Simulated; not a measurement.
# Calculated records

## Mg2+ TFSI- in ethylene carbonate at 400 K (121 atoms): a short ab initio trajectory

The cell holds 121 atoms: 2 N, 4 S, 35 O, 31 C, 12 F, 36 H and 1 Mg. Cell: a = 11.328 Å, b = 11.328 Å, c = 11.328 Å, α = 90.0°, β = 90.0°, γ = 90.0°. 9 ethylene carbonate, 1 Mg2+, 2 TFSI- placed at random, at 1.57 g/cm^3; overlaps pushed apart, then 10 ps at 550 K with divalent ions of Li, Roberts, Chakravorty and Merz (J. Chem. Theory Comput. 9, 2733 (2013)); MMFF94 bonds, angles, torsions, charges and radii (Halgren, J. Comput. Chem. 17, 490 (1996)) in harmonic and 12-6 forms; charges of ions scaled by 0.8. Snapshot after 30 ps at 400 K and fixed volume.

* method: Kohn-Sham DFT, PBE+D3(BJ), PAW (set soft_2), plane waves
* program: unnamed code
* settings of one run: cutoff 420 eV, 1×1×1 k-mesh, fixed occupations
* cost: 2 runs, 26 min in all on 4 threads of Arm Neoverse V2, shared host (the runs of this entry)
* notes: One k-point samples the zone, so gaps and level spacings can miss the band edges. The program’s warnings: xc potential rough in thin density. Between filled and empty levels lie 4.69 eV (at Γ alone); a semilocal functional tends to put such gaps too low. In a disordered cell it changes from sample to sample and from frame to frame. The pressure of a single frame lacks the kinetic term, about 0.52 GPa here. Only the Γ point is sampled, in a cell whose shortest periodic width is 11 Å.
* mean temperature, second half: 451.5 K
* temperature swing, second half: 25.96 K
* free energy per atom: -365.1753 eV/atom
* pressure: 0.7006 GPa
* r.m.s. force component: 1.096 eV/Å
* spacing of highest filled and lowest empty level: 4.688 eV
* wall time of the 2 DFT runs: 26 min

Over the second half of 104 fs the temperature averages 451 K with swings of 26 K r.m.s. The run spans 0.10 ps, too short for its means to be equilibrium values.

[Hosts, paths, dates, database ids (printed as entryN), source tags and the programs' standing remarks are cut or masked in the printed files.]

[The MMFF94 radii named for the starting cell were scaled by 0.96; in molecules described by MMFF94, hydrogen bound to N, O or S took a small fixed 12-6 site in their place.]
